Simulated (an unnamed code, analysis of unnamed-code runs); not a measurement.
# N_C-V_Si in SiC (F-43m), charge −1

Wanted: the geometry of N_C-V_Si at charge −1 in SiC (F-43m), and the states that it brings. We take a cell of 64 host atoms with 1 site emptied and 1 N put on a site of the host.

Calculated with the unnamed code; plane-wave PAW DFT, r2SCAN; relaxation and single points of a defect supercell at fixed charge in a uniform background.

## (1) Set-up

The cell holds 63 atoms: 31 Si, 31 C and 1 N. Its edges and angles: a = 8.713 Å, b = 8.713 Å, c = 8.713 Å, α = 90.0°, β = 90.0°, γ = 90.0°. It derives from SiC (space group F-43m). Nearest the centre at fractional (0.500, 0.500, 0.500): C31 at 1.89 Å, C53 at 1.89 Å, C46 at 1.89 Å, N8 at 1.89 Å, Si59 at 3.08 Å, Si50 at 3.08 Å, Si28 at 3.08 Å, Si57 at 3.08 Å. The cell carries charge −1.

Screening for the image-charge correction: ε∞ = 7.01, ε0 = 10.34, computed on the host (DFPT, PBEsol, on the LDA cell), and a cell off the functional's own equilibrium shifts the ionic part.

The cell's shortest repeat is 8.7 Å.

Spin is on, and the cell's moment is fixed at 2 μB.

## (2) Geometry, r2SCAN

Random displacements of about 0.05 Å break the site symmetry at the start, so that the relaxation can reach a distorted minimum if there is one. Forces are taken at the zone centre alone. The cell holds 1 electron more than the neutral one, with a uniform background that keeps it neutral on the whole. The moment is locked at 2 μB to get this spin state; other moments, where tried, are runs of their own.

qm1_M2.relax_smeared/input.yaml reads:

```yaml
crystal:
  lattice:
    - [8.71312299, 0.0, 0.0]
    - [0.0, 0.0, -8.71312299]
    - [0.0, 8.71312299, 0.0]
  atoms:
    - { symbol: Si, position: [0.0, 0.0, 0.0] }
    - { symbol: Si, position: [0.0, 0.25, 0.25] }
    - { symbol: Si, position: [0.25, 0.0, 0.25] }
    - { symbol: Si, position: [0.25, 0.25, 0.0] }
    - { symbol: C, position: [0.125, 0.125, 0.375] }
    - { symbol: C, position: [0.125, 0.375, 0.125] }
    - { symbol: C, position: [0.375, 0.125, 0.125] }
    - { symbol: "N", position: [0.375, 0.375, 0.375] }
    - { symbol: Si, position: [0.0, 0.0, 0.5] }
    - { symbol: Si, position: [0.0, 0.25, 0.75] }
    - { symbol: Si, position: [0.25, 0.0, 0.75] }
    - { symbol: Si, position: [0.25, 0.25, 0.5] }
    - { symbol: C, position: [0.125, 0.125, 0.875] }
    - { symbol: C, position: [0.125, 0.375, 0.625] }
    - { symbol: C, position: [0.375, 0.125, 0.625] }
    - { symbol: C, position: [0.375, 0.375, 0.875] }
    - { symbol: Si, position: [0.0, 0.5, 0.0] }
    - { symbol: Si, position: [0.0, 0.75, 0.25] }
    - { symbol: Si, position: [0.25, 0.5, 0.25] }
    - { symbol: Si, position: [0.25, 0.75, 0.0] }
    - { symbol: C, position: [0.125, 0.625, 0.375] }
    - { symbol: C, position: [0.125, 0.875, 0.125] }
    - { symbol: C, position: [0.375, 0.625, 0.125] }
    - { symbol: C, position: [0.375, 0.875, 0.375] }
    - { symbol: Si, position: [0.0, 0.5, 0.5] }
    - { symbol: Si, position: [0.0, 0.75, 0.75] }
    - { symbol: Si, position: [0.25, 0.5, 0.75] }
    - { symbol: Si, position: [0.25, 0.75, 0.5] }
    - { symbol: C, position: [0.125, 0.625, 0.875] }
    - { symbol: C, position: [0.125, 0.875, 0.625] }
    - { symbol: C, position: [0.375, 0.625, 0.625] }
    - { symbol: C, position: [0.375, 0.875, 0.875] }
    - { symbol: Si, position: [0.5, 0.0, 0.0] }
    - { symbol: Si, position: [0.5, 0.25, 0.25] }
    - { symbol: Si, position: [0.75, 0.0, 0.25] }
    - { symbol: Si, position: [0.75, 0.25, 0.0] }
    - { symbol: C, position: [0.625, 0.125, 0.375] }
    - { symbol: C, position: [0.625, 0.375, 0.125] }
    - { symbol: C, position: [0.875, 0.125, 0.125] }
    - { symbol: C, position: [0.875, 0.375, 0.375] }
    - { symbol: Si, position: [0.5, 0.0, 0.5] }
    - { symbol: Si, position: [0.5, 0.25, 0.75] }
    - { symbol: Si, position: [0.75, 0.0, 0.75] }
    - { symbol: Si, position: [0.75, 0.25, 0.5] }
    - { symbol: C, position: [0.625, 0.125, 0.875] }
    - { symbol: C, position: [0.625, 0.375, 0.625] }
    - { symbol: C, position: [0.875, 0.125, 0.625] }
    - { symbol: C, position: [0.875, 0.375, 0.875] }
    - { symbol: Si, position: [0.5, 0.5, 0.0] }
    - { symbol: Si, position: [0.5, 0.75, 0.25] }
    - { symbol: Si, position: [0.75, 0.5, 0.25] }
    - { symbol: Si, position: [0.75, 0.75, 0.0] }
    - { symbol: C, position: [0.625, 0.625, 0.375] }
    - { symbol: C, position: [0.625, 0.875, 0.125] }
    - { symbol: C, position: [0.875, 0.625, 0.125] }
    - { symbol: C, position: [0.875, 0.875, 0.375] }
    - { symbol: Si, position: [0.5, 0.75, 0.75] }
    - { symbol: Si, position: [0.75, 0.5, 0.75] }
    - { symbol: Si, position: [0.75, 0.75, 0.5] }
    - { symbol: C, position: [0.625, 0.625, 0.875] }
    - { symbol: C, position: [0.625, 0.875, 0.625] }
    - { symbol: C, position: [0.875, 0.625, 0.625] }
    - { symbol: C, position: [0.875, 0.875, 0.875] }
  host:
    repeats: [2, 2, 2]
    atoms:
      - { symbol: Si, position: [0.0, 0.0, 0.0] }
      - { symbol: Si, position: [0.0, 0.5, 0.5] }
      # ... 6 more atoms of the perfect host
total_charge: -1
basis:
  ecutwfc: 500
  xc_grid: 2
hamiltonian:
  xc: r2scan
kpoints:
  mp_grid: { grid: [1, 1, 1] }
magnetization:
  spin_polarized: true
  initial_magnetization: 2
  spin_locking: { lock_magnetization: hard }
scf:
  occupations: { method: fermi_dirac, width: 0.01 }
  max_iter: 60
output:
  forces: true
  charged_corrections:
    epsilon: 7.01
    static_epsilon: 10.34
    defect_position: [0.5, 0.5, 0.5]
relax:
  f_tol: 0.01
  max_steps: 80
  random_displacement: { amplitude: 0.05, seed: 9486 }
checkpoint:
  write: "../qm1_M2.relax_smeared.run"
  compress: false
  write_wavefunctions: true
  write_every: 100000
```

The run is started by

```console
$ dft run input.yaml --threads 4 --pin off --max-ram 8478MiB --backend cpu --events-out ev --progress --plain --runs-dir out
```

Numbers of over 12 decimals in the logs are rounded to 6 here.

Output:

```text
[... repeated set-up lines and file paths are left out, and long positions are rounded to six places ...]
Warning: This run holds its total moment fixed (magnetization.spin_locking.lock_magnetization: hard) and mixes its density by anderson or broyden (scf.mixing.algorithm, typed or taken by auto). [...]
Engine: dft, aarch64-unknown-linux-gnu
Pseudopotentials: kind: paw
Pseudopotential: Si, paw, valence charge 4, recommended cutoff 500 eV (meta_gga), Si.paw
Pseudopotential: C, paw, valence charge 4, recommended cutoff 500 eV (meta_gga), C.paw
Pseudopotential: N, paw, valence charge 5, recommended cutoff 500 eV (meta_gga), N.paw
Functional definition: r2SCAN
  parameter k0 = 0.174
  parameter k1 = 0.065
  parameter a1 = 4.9479
  exchange = r2scan_x(k0 = k0, k1 = k1, a1 = a1)
  correlation = r2scan_c
Crystal: 63 atoms, lattice volume = 661.487 Å³
Basis set: ecut = 500 eV, 16831 PW (Γ), exchange–correlation on 128×128×128 points (8 copies of the dense FFT grid, shifted against one another)
Bands: 191, of which v1, the nominal top of the filled ones, is band 127 counted from 1 (126 counted from 0)
Symmetry: 1 space group operations
k-points: 1
Non-local potential: Si, projectors of the file, l = 0: 2, l = 1: 2, l = 2: 2
Non-local potential: C, projectors of the file, l = 0: 2, l = 1: 2, l = 2: 1
Non-local potential: N, projectors of the file, l = 0: 2, l = 1: 2, l = 2: 1
PAW form: soft (Blöchl's): semilocal exchange-correlation on the pseudo side does not see the compensation charge
PAW frozen core: Si, regenerated for the run's functional (the file was generated under x = pbe(κ = 0.804, μ = 0.219515), c = pbe(β = 0.066725))
PAW frozen core: C, regenerated for the run's functional (the file was generated under x = pbe(κ = 0.804, μ = 0.219515), c = pbe(β = 0.066725))
PAW frozen core: N, regenerated for the run's functional (the file was generated under x = pbe(κ = 0.804, μ = 0.219515), c = pbe(β = 0.066725))
PAW one-centre angular grid: Si, 302 points (default); XC on 160 Gauss nodes
PAW one-centre angular grid: C, 302 points (default); XC on 239 of its mesh's 2573 points in the sphere
PAW one-centre angular grid: N, 302 points (default); XC on 160 Gauss nodes
Initial density: superposition of atomic densities (chi_scale 0.1, normalization cell, long waves kept (reshape's long-wave potential 0.29 eV rms))
Starting moments: Σ|m| = 2 μB on 63 of 63 sites
Initial wavefunctions: pseudopotential atomic-orbital guess
Functional: x = r2scan, c = r2scan; τ floored in thin density (d = 2e-4 eV/Å³)
SCF iter   1: F=—  HF=-28037.349585 eV  |F-HF|=—  |Δ(HF+E_count)|=         —  Δρ=7.45e-2 (↑7.30e-2 ↓7.45e-2)  dr2=1.84e2  dr2_τ=4.77e0  dr2_m=6.16e-1  M=2.000 μB ∫|m|=2.020 μB  β_m=1.20  ethr=3.10e-3  ⟨swp⟩=6.0  Hψ=1752  notcnv=0  defer=62
preconditioner: auto → Resta (q_TF=auto, 2.326 Å⁻¹)  ε∞=3.9  [insulator: Δε(μ)=0.179 eV  Ē_g=13.480 eV  σ=0.010 eV  W_gap=1.00  n_scr=146 (ndim 8)  ℏωp=23.0 eV  f_vac=0.000  D(μ)=0.03/eV (n_scr^D=0)  ε∞_Penn≈3.9]
spin=Collinear: Resta preconditioning applied to the charge; magnetization (m = ρ↑ − ρ↓) channel mixes plain (no charge-response kernel on spin).
SCF iter   2: F=—  HF=-28004.808003 eV  |F-HF|=—  |Δ(HF+E_count)|=    3.25e1  Δρ=4.35e-2 (↑4.27e-2 ↓4.35e-2)  dr2=5.77e1  dr2_τ=4.74e-1  dr2_m=3.30e-1  M=2.000 μB ∫|m|=2.303 μB  β_m=1.20  ethr=3.10e-3  ⟨swp⟩=3.5  Hψ=719  notcnv=0  defer=115  κ⁻¹=1.0e0(r=1)
SCF iter   3: F=—  HF=-27994.615606 eV  |F-HF|=—  |Δ(HF+E_count)|=    1.02e1  Δρ=1.92e-2 (↑1.92e-2 ↓1.89e-2)  dr2=8.04e0  dr2_τ=7.96e-2  dr2_m=1.17e-1  M=2.000 μB ∫|m|=2.529 μB  β_m=1.20  ethr=3.10e-3  ⟨swp⟩=3.5  Hψ=630  notcnv=0  defer=115  κ⁻¹=1.5e-1(r=2)
SCF iter   4: F=—  HF=-27995.062937 eV  |F-HF|=—  |Δ(HF+E_count)|=   4.47e-1  Δρ=1.12e-2 (↑1.12e-2 ↓1.11e-2)  dr2=1.94e0  dr2_τ=1.20e-2  dr2_m=7.64e-3  M=2.000 μB ∫|m|=2.430 μB  β_m=1.20  ethr=3.10e-3  ⟨swp⟩=2.5  Hψ=567  notcnv=0  defer=115  κ⁻¹=1.0e-2(r=3)
SCF iter   5: F=—  HF=-27995.333080 eV  |F-HF|=—  |Δ(HF+E_count)|=   2.70e-1  Δρ=5.74e-3 (↑5.62e-3 ↓5.74e-3)  dr2=5.02e-1  dr2_τ=3.90e-3  dr2_m=3.54e-3  M=2.000 μB ∫|m|=2.360 μB  β_m=1.20  ethr=7.63e-4  ⟨swp⟩=2.0  Hψ=462  notcnv=0  defer=115  κ⁻¹=3.5e-3(r=4)
SCF iter   6: F=—  HF=-27995.429531 eV  |F-HF|=—  |Δ(HF+E_count)|=   9.65e-2  Δρ=1.57e-3 (↑1.29e-3 ↓1.57e-3)  dr2=4.68e-2  dr2_τ=4.05e-4  dr2_m=2.36e-3  M=2.000 μB ∫|m|=2.341 μB  β_m=1.20  ethr=1.98e-4  ⟨swp⟩=3.0  Hψ=534  notcnv=0  defer=115  κ⁻¹=4.5e-4(r=5)
SCF iter   7: F=—  HF=-27995.436380 eV  |F-HF|=—  |Δ(HF+E_count)|=   6.85e-3  Δρ=8.15e-4 (↑6.86e-4 ↓8.15e-4)  dr2=1.62e-2  dr2_τ=1.03e-4  dr2_m=1.48e-4  M=2.000 μB ∫|m|=2.339 μB  β_m=1.20  ethr=1.84e-5  ⟨swp⟩=2.5  Hψ=494  notcnv=0  defer=115  κ⁻¹=1.2e-4(r=6)
SCF iter   8: F=—  HF=-27995.437091 eV  |F-HF|=—  |Δ(HF+E_count)|=   7.11e-4  Δρ=3.58e-4 (↑3.52e-4 ↓3.58e-4)  dr2=1.95e-3  dr2_τ=3.25e-5  dr2_m=9.01e-5  M=2.000 μB ∫|m|=2.341 μB  β_m=1.20  ethr=6.36e-6  ⟨swp⟩=3.0  Hψ=506  notcnv=0  defer=115  κ⁻¹=2.0e-5(r=7)
SCF iter   9: F=—  HF=-27995.438497 eV  |F-HF|=—  |Δ(HF+E_count)|=   1.41e-3  Δρ=2.54e-4 (↑2.46e-4 ↓2.54e-4)  dr2=9.44e-4  dr2_τ=7.59e-6  dr2_m=9.28e-6  M=2.000 μB ∫|m|=2.340 μB  β_m=1.20  ethr=7.67e-7  ⟨swp⟩=2.0  Hψ=602  notcnv=0  defer=115  κ⁻¹=2.2e-6(r=8)
SCF iter  10: F=—  HF=-27995.438743 eV  |F-HF|=—  |Δ(HF+E_count)|=   2.46e-4  Δρ=1.10e-4 (↑1.06e-4 ↓1.10e-4)  dr2=1.51e-4  dr2_τ=1.52e-6  dr2_m=5.57e-6  M=2.000 μB ∫|m|=2.340 μB  β_m=1.20  ethr=3.72e-7  ⟨swp⟩=2.5  Hψ=504  notcnv=0  defer=115  κ⁻¹=1.9e-6(r=8)
SCF iter  11: F=—  HF=-27995.438836 eV  |F-HF|=—  |Δ(HF+E_count)|=   9.33e-5  Δρ=3.94e-5 (↑3.50e-5 ↓3.94e-5)  dr2=2.43e-5  dr2_τ=3.29e-7  dr2_m=1.59e-6  M=2.000 μB ∫|m|=2.340 μB  β_m=1.20  ethr=5.93e-8  ⟨swp⟩=2.0  Hψ=521  notcnv=0  defer=115  κ⁻¹=5.0e-6(r=8)
SCF iter  12: F=—  HF=-27995.438846 eV  |F-HF|=—  |Δ(HF+E_count)|=   1.04e-5  Δρ=1.50e-5 (↑1.36e-5 ↓1.50e-5)  dr2=4.19e-6  dr2_τ=2.97e-8  dr2_m=7.10e-8  M=2.000 μB ∫|m|=2.340 μB  β_m=1.20  ethr=9.57e-9  ⟨swp⟩=2.5  Hψ=505  notcnv=0  defer=115  κ⁻¹=4.2e-6(r=8)
SCF iter  13: F=-27995.438844 eV  HF=-27995.438845 eV  |F-HF|=8.57e-7  |Δ(HF+E_count)|=   1.24e-6  Δρ=9.17e-6 (↑7.92e-6 ↓9.17e-6)  dr2=1.37e-6  dr2_τ=1.12e-8  dr2_m=3.66e-8  M=2.000 μB ∫|m|=2.339 μB  ethr=9.84e-10  ⟨swp⟩=4.0  Hψ=960  notcnv=0
SCF 1 converged in 13 iterations: F = -27995.438844 eV  dr2 = 1.37e-6
  greatest PAW one-centre occupation: 0.800 electrons in one spin orbital (limit 2), on the N atom at site 7 (counted from 0), in its partial waves of l = 0
[...]
SCF iter   4: F=—  HF=-27999.022189 eV  |F-HF|=—  |Δ(HF+E_count)|=   2.94e-5  Δρ=2.97e-5 (↑2.83e-5 ↓2.97e-5)  dr2=1.90e-5  dr2_τ=9.03e-8  dr2_m=2.89e-7  M=2.000 μB ∫|m|=2.324 μB  β_m=1.20  ethr=4.91e-8  ⟨swp⟩=2.0  Hψ=471  notcnv=0  defer=116  κ⁻¹=1.1e-2(r=3)
SCF iter   5: F=—  HF=-27999.022981 eV  |F-HF|=—  |Δ(HF+E_count)|=   7.93e-4  Δρ=1.29e-5 (↑1.21e-5 ↓1.29e-5)  dr2=2.40e-6  dr2_τ=2.90e-8  dr2_m=1.11e-7  M=2.000 μB ∫|m|=2.324 μB  β_m=1.20  ethr=7.47e-9  ⟨swp⟩=2.0  Hψ=494  notcnv=0  defer=116  κ⁻¹=4.8e-3(r=4)
SCF iter   6: F=—  HF=-27999.022983 eV  |F-HF|=—  |Δ(HF+E_count)|=   1.16e-6  Δρ=8.28e-6 (↑6.43e-6 ↓8.28e-6)  dr2=1.02e-6  dr2_τ=8.23e-9  dr2_m=3.44e-8  M=2.000 μB ∫|m|=2.324 μB  β_m=1.20  ethr=9.45e-10  ⟨swp⟩=2.0  Hψ=481  notcnv=0  defer=116  κ⁻¹=5.6e-4(r=5)
SCF iter   7: F=—  HF=-27999.022983 eV  |F-HF|=—  |Δ(HF+E_count)|=   2.67e-7  Δρ=5.07e-6 (↑5.07e-6 ↓5.02e-6)  dr2=4.79e-7  dr2_τ=2.12e-9  dr2_m=1.27e-9  M=2.000 μB ∫|m|=2.324 μB  β_m=1.20  ethr=4.01e-10  ⟨swp⟩=2.0  Hψ=499  notcnv=0  defer=116  κ⁻¹=1.5e-4(r=6)
SCF iter   8: F=—  HF=-27999.022983 eV  |F-HF|=—  |Δ(HF+E_count)|=   1.89e-7  Δρ=1.91e-6 (↑1.40e-6 ↓1.91e-6)  dr2=5.03e-8  dr2_τ=6.65e-10  dr2_m=3.39e-9  M=2.000 μB ∫|m|=2.324 μB  β_m=1.20  ethr=3.94e-11  ⟨swp⟩=2.5  Hψ=1128  notcnv=0  κ⁻¹=2.3e-5(r=7)
SCF iter   9: F=-27999.022983 eV  HF=-27999.022983 eV  |F-HF|=3.47e-9  |Δ(HF+E_count)|=   2.19e-8  Δρ=7.05e-7 (↑5.97e-7 ↓7.05e-7)  dr2=9.59e-9  dr2_τ=6.33e-11  dr2_m=2.79e-10  M=2.000 μB ∫|m|=2.324 μB  ethr=1.98e-11  ⟨swp⟩=4.0  Hψ=903  notcnv=0
SCF 6 converged in 9 iterations: F = -27999.022983 eV  dr2 = 9.59e-9
relax step   6: F+E_penalty+E_count = -27999.02298309 eV  Δ(F+E_penalty+E_count) = -3.195e-4 eV  max|allowed force component| = 8.864e-3 eV/Å  Δτ_max = 0.0085 Å  (9 SCF iters, accepted)
NSCF: frozen V_eff on 1 k-points
the band table was solved once a step of the walk had ended and its energy, with any forces and stress, was formed, with the checks that follow a solve (2078 applications of the Hamiltonian). They found nothing against the state; [...]
iter 1 solved again at ethr=3.78e-12 eV; its pass at ethr=3.10e-3 eV (dr2=9.59e-9 eV) is discarded
SCF iter   1: F=—  HF=-27999.022983 eV  |F-HF|=—  |Δ(HF+E_count)|=         —  Δρ=7.05e-7 (↑5.97e-7 ↓7.05e-7)  dr2=9.58e-9  dr2_τ=6.32e-11  dr2_m=2.79e-10  M=2.000 μB ∫|m|=2.324 μB  β_m=1.20  ethr=3.78e-12  ⟨swp⟩=1.5  Hψ=1169  notcnv=0
SCF iter   2: F=-27999.022983 eV  HF=-27999.022983 eV  |F-HF|=2.25e-9  |Δ(HF+E_count)|=   3.09e-9  Δρ=4.98e-7 (↑4.42e-7 ↓4.98e-7)  dr2=5.21e-9  dr2_τ=2.62e-11  dr2_m=3.41e-11  M=2.000 μB ∫|m|=2.324 μB  ethr=3.77e-12  ⟨swp⟩=3.0  Hψ=645  notcnv=0
SCF 7 converged in 2 iterations: F = -27999.022983 eV  dr2 = 5.21e-9
NSCF: frozen V_eff on 1 k-points
the band table was solved once a step of the walk had ended and its energy, with any forces and stress, was formed, with the checks that follow a solve (1438 applications of the Hamiltonian). They found nothing against the state; [...]
SCF converged after 2 iterations
Stability not checked: this state was not tested for a lower state beside it, because the mixer in use, unlike msr1, does not test its closes by its own steps (another_mixer; see scf.mixing.algorithm and scf.lower_state_search)
Magnetization: 2.0000 μB (128.0000 up, 126.0000 down)
Absolute magnetization: 2.3283 μB (∫|ρ↑−ρ↓|, with the PAW one-centre terms)
Spin contamination: 0.0249 ħ² per cell (⟨S²⟩ above its minimum at these occupations)
Per-site moments (μB) at R_I (Å): [(-2.433538443345059e-5, 0.776415), (-0.000375861, 0.776821), (-0.000375837, 0.776815), [... 60 left out ...]
Free energy (F): -27999.022983 eV
Harris-Foulkes:  -27999.022983 eV  (|F-HF|=2.25e-9)
Internal energy: -27999.022983 eV  (E = F + TS)
E sigma→0 (E₀):  -27999.022983 eV
Fermi energy:    10.263860 (↑ 10.212229, ↓ 10.270397) eV
--- Per-component energies (eV) ---
  E_band       = 735.832560
  E_kinetic    = 4376.356092
  E_local      = -3668.736325  (includes V_loc(G=0)·N_el)
  E_nonlocal   = 1606.683288
  E_hartree    = 1161.368391
  E_xc         = -3209.643510
  E_vxc        = -3773.178708  (∫ρ·V_xc dr)
  E_paw        = -19360.433644  (= ΣΔE_a)
  E_vpaw       = -306.271671  (= ΣTr[D̂ρ^β])
  E_aug_tail   = 0.000275  (compensation charges beyond the density's cutoff)
  E_vtau       = 178.242858  (kinetic-family band-sum trace: ∫τ·v_τ [+ j·A + Jᵃ·Aᵃ] dr)
  E_ewald      = -8901.450578
  E_core_change = -3.166973  (= ΣΔE_core)
  E_smearing   = -0.000000  (= −TS)
  E_closure    = -0.000000  (closes the sum)
  E_deformation_potential = -17.690928  (in the stress; not in F)
  Σ components = -27999.022983   (vs F -27999.022983, Δ=0.00e0)
--- Forces (eV/Å), atoms counted from 1 ---
  atom   1  Si     0.00022906     0.00039995    -0.00038733
  atom   2  Si     0.00052550     0.00023494     0.00005009
  [... 5 atoms left out ...]
  atom   8  N      0.00045984     0.00123816    -0.00127657
  [... 3 atoms left out ...]
  atom  12  Si    -0.00016324    -0.00217385     0.00082226
  [... 6 atoms left out ...]
  atom  19  Si    -0.00106550    -0.00066269     0.00124164
  [... 7 atoms left out ...]
  atom  27  Si    -0.00646397     0.00479110     0.00837137
  atom  28  Si    -0.00818076    -0.00837558    -0.00495814
  [... 2 atoms left out ...]
  atom  31  C     -0.00399103     0.00270237    -0.00295632
  [... 12 atoms left out ...]
  atom  44  Si     0.00548612    -0.00791405     0.00706112
  [... 1 atom left out ...]
  atom  46  C      0.00382518     0.00247401     0.00344878
  [... 3 atoms left out ...]
  atom  50  Si    -0.00758181    -0.00640254    -0.00420132
  [... 2 atoms left out ...]
  atom  53  C      0.00382095    -0.00371285    -0.00217858
  [... 10 atoms left out ...]
  max |Σ_I F_I| component: 6.29e-3 eV/Å
--- Charged-cell corrections in eV (Makov–Payne, q = -1.000 e, ε = 10.340) ---
  F (periodic)     = -27999.022983  (uncorrected; the corrections below are reported, never added to it)
  E_corr1          = +0.226742  (monopole, q²α_M/2εL)
  F Makov-Payne    = -27998.796241  (F + E_corr1; no measured alignment; for a localised charge, not one spread in a band: unchecked)
  no potential alignment in this run, which stands beside a crystal: run the host's input off dft write-host-input, and read the two finished runs by dft place-levels (neither reads a slab, a wire or a sheet, whose cell leaves a vacuum)
--- Band table (eV) ---
  k-point 0 ↑: bands = ["-7.7467", "-6.8397", "-5.5236", "-5.5235", [... 183 left out ...] "18.5355", "18.6047", "18.6048", "18.6123"]
  k-point 0 ↓: bands = ["-7.7393", "-6.8102", "-5.5073", "-5.5072", [... 183 left out ...] "18.5570", "18.6298", "18.6472", "18.6473"]
--- Relaxed structure (6 steps of the walk, 5 accepted, 0 SCFs on fresh bases) ---
  F+E_penalty+E_count = -27999.02298309 eV   max|allowed force component| = 8.864e-3 eV/Å
  atoms:
    - { symbol: Si, position: [0.000141, -5.026828624651453e-5, -0.000300] }
    - { symbol: Si, position: [-0.000139, 0.249816, 0.249563] }
    [... 5 atoms left out ...]
    - { symbol: N, position: [0.357674, 0.357475, 0.357221] }
    [... 3 atoms left out ...]
    - { symbol: Si, position: [0.251747, 0.251559, 0.494420] }
    [... 6 atoms left out ...]
    - { symbol: Si, position: [0.251750, 0.494669, 0.251302] }
    [... 7 atoms left out ...]
    - { symbol: Si, position: [0.252862, 0.500114, 0.747926] }
    - { symbol: Si, position: [0.252874, 0.748178, 0.499859] }
    [... 2 atoms left out ...]
    - { symbol: C, position: [0.365151, 0.637144, 0.636892] }
    [... 12 atoms left out ...]
    - { symbol: Si, position: [0.748368, 0.252677, 0.499855] }
    [... 1 atom left out ...]
    - { symbol: C, position: [0.637344, 0.364955, 0.636902] }
    [... 3 atoms left out ...]
    - { symbol: Si, position: [0.500295, 0.748192, 0.252413] }
    [... 2 atoms left out ...]
    - { symbol: C, position: [0.637354, 0.637172, 0.364686] }
    [... 10 atoms left out ...]
```

Run time: 1.7 min. Hardware: 4 threads of Arm Neoverse V1, shared host; peak memory 1.4 GiB.

The steps of the relaxation:

```csv
step,energy less that of the first step (eV),largest force component (eV/Å)
1,0.0000,3.3317
2,-2.6635,1.7068
3,-3.5752,0.1675
4,-3.5734,0.1770
5,-3.5838,0.0271
6,-3.5841,0.0089
```

Relaxation step 4 was tried and not accepted.

The atoms that moved most (Å, from the sites as typed, ahead of the random displacement, the mean shift of all atoms taken out):

```csv
atom,dx,dy,dz,length
N8,-0.153,-0.153,0.153,0.265
C53,0.106,-0.088,-0.106,0.174
C46,0.106,0.106,0.088,0.173
C31,-0.088,0.106,-0.106,0.173
Si19,0.014,0.013,0.047,0.050
Si12,0.014,-0.046,-0.014,0.050
Si34,-0.046,0.013,-0.013,0.050
C21,0.022,0.000,0.023,0.031
```

The largest force component ends at 0.0089 eV/Å, within the tolerance of 0.01 eV/Å. The energy fell by 3.58 eV, counted from the randomly displaced start.

The atoms nearest to the centre after the run:

```csv
atom,distance (Å)
C31,2.057
C46,2.059
C53,2.062
N8,2.151
Si27,3.050
Si42,3.051
Si28,3.052
Si44,3.054
Si50,3.055
Si51,3.056
Si12,3.061
Si19,3.062
Si34,3.063
Si57,3.073
Si58,3.074
Si59,3.075
```

[end of part 1 of 3]

[Logs are printed without paths, hosts, clocks, repeated set-up lines and the standing remarks that a program may print on its own settings, such as how far it seeks lower states.]

[Hosts, paths, dates, database ids (printed as entryN), source tags and the programs' standing remarks are cut or masked in the printed files.]

[A defect's name tells the site on which it was built; relaxed atoms can leave that site.]

[For some hosts the program warned that the k-mesh of the response run may be too coarse for force constants and the static dielectric constant; such warnings are not shown here.]
